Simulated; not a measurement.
## TaC (Fm-3m): free strain along [100] against strain, fitted and tested on a withheld row

The database entry behind the starting cell differs from later determinations by our own check (0.1 to 0.3 % short, probably kX units), so it need not match the best structure at ambient conditions.

System: TaC (Fm-3m), 1 C and 1 Ta in the cell. From the study “TaC (Fm-3m) under uniaxial strain along [001]”.

Method: DFT LDA, scalar-relativistic, plane waves, PAW; PAW set soft_1. Settings shared by all rows: cutoff 420 eV, 16×16×16 k-mesh. Spin-orbit coupling is left out, which can matter for the heavy elements here. The runs are without spin polarisation, although the cell has an odd electron count. The PAW files were made for PBE; the program adapts parts of them to the functional of the run, but their partial waves stay those of PBE, an approximation that was not tested in this session. Only the zone centre was solved, so an instability at another wavevector cannot show here.

Stress is positive in compression; energies are extrapolated to zero smearing, and E0 is that at rest; the edges not held and the atoms are relaxed in each cell; all runs use 16×16×16 k points and Methfessel-Paxton smearing of 0.2 eV.

The table, with one value held back:

| strain (%) | free strain along [100] (%) |
| --- | --- |
| -4 | ? |
| -3 | 0.393 |
| -2 | 0.240 |
| -1 | 0.115 |
| 0 | 0.000 |
| 1 | -0.108 |
| 2 | -0.220 |
| 3 | -0.349 |
| 4 | -0.489 |

Fit the rows given and predict the free strain along [100] at strain = -4 %.

**Law.** A free edge answers a strain in proportion at first, so a cubic holds the ratio and its change. In symbols, y = c0 + c1 x + c2 x² + c3 x³, both in %, with free strain along [100] in %.

**Fit.** Least squares on 8 rows gives c0 = 8.8745e-5, c1 = -0.11023, c2 = 0.0025617 and c3 = -0.0014141.

| strain (%) | computed | fit | computed − fit |
| --- | --- | --- | --- |
| -3 | 0.393 | 0.3920 | 0.0010 |
| -2 | 0.240 | 0.2421 | -0.0021 |
| -1 | 0.115 | 0.1143 | 0.0007 |
| 0 | 0.000 | 0.0001 | -0.0001 |
| 1 | -0.108 | -0.1090 | 0.0010 |
| 2 | -0.220 | -0.2214 | 0.0014 |
| 3 | -0.349 | -0.3457 | -0.0033 |
| 4 | -0.489 | -0.4903 | 0.0013 |

At zero strain the ratio is −c1 = 0.11, the Poisson ratio for this pair of directions.

**Prediction.** At strain = -4 % the law predicts 0.5725 %. The computed value is 0.583 %, 0.0105 above the prediction (1.8 % of it). The row lies beyond the fitted rows, so this is an extrapolation. The miss is 6.4 times the rms residual of the fit, 0.0016.

Measured cost of this study's runs, whether or not they are used above (LDA, TaC, 2 atoms, k-mesh 16×16×16, cutoff 420 eV), all on 4 threads of Arm Neoverse V1, shared host:

| run | runs | wall time |
| --- | --- | --- |
| cell relaxation | 10 | 2.9 to 6.2 s each |
| DFPT phonons | 9 | 8.4 to 21 s each |

[Hosts, paths, dates, database ids (printed as entryN), source tags and the programs' standing remarks are cut or masked in the printed files.]
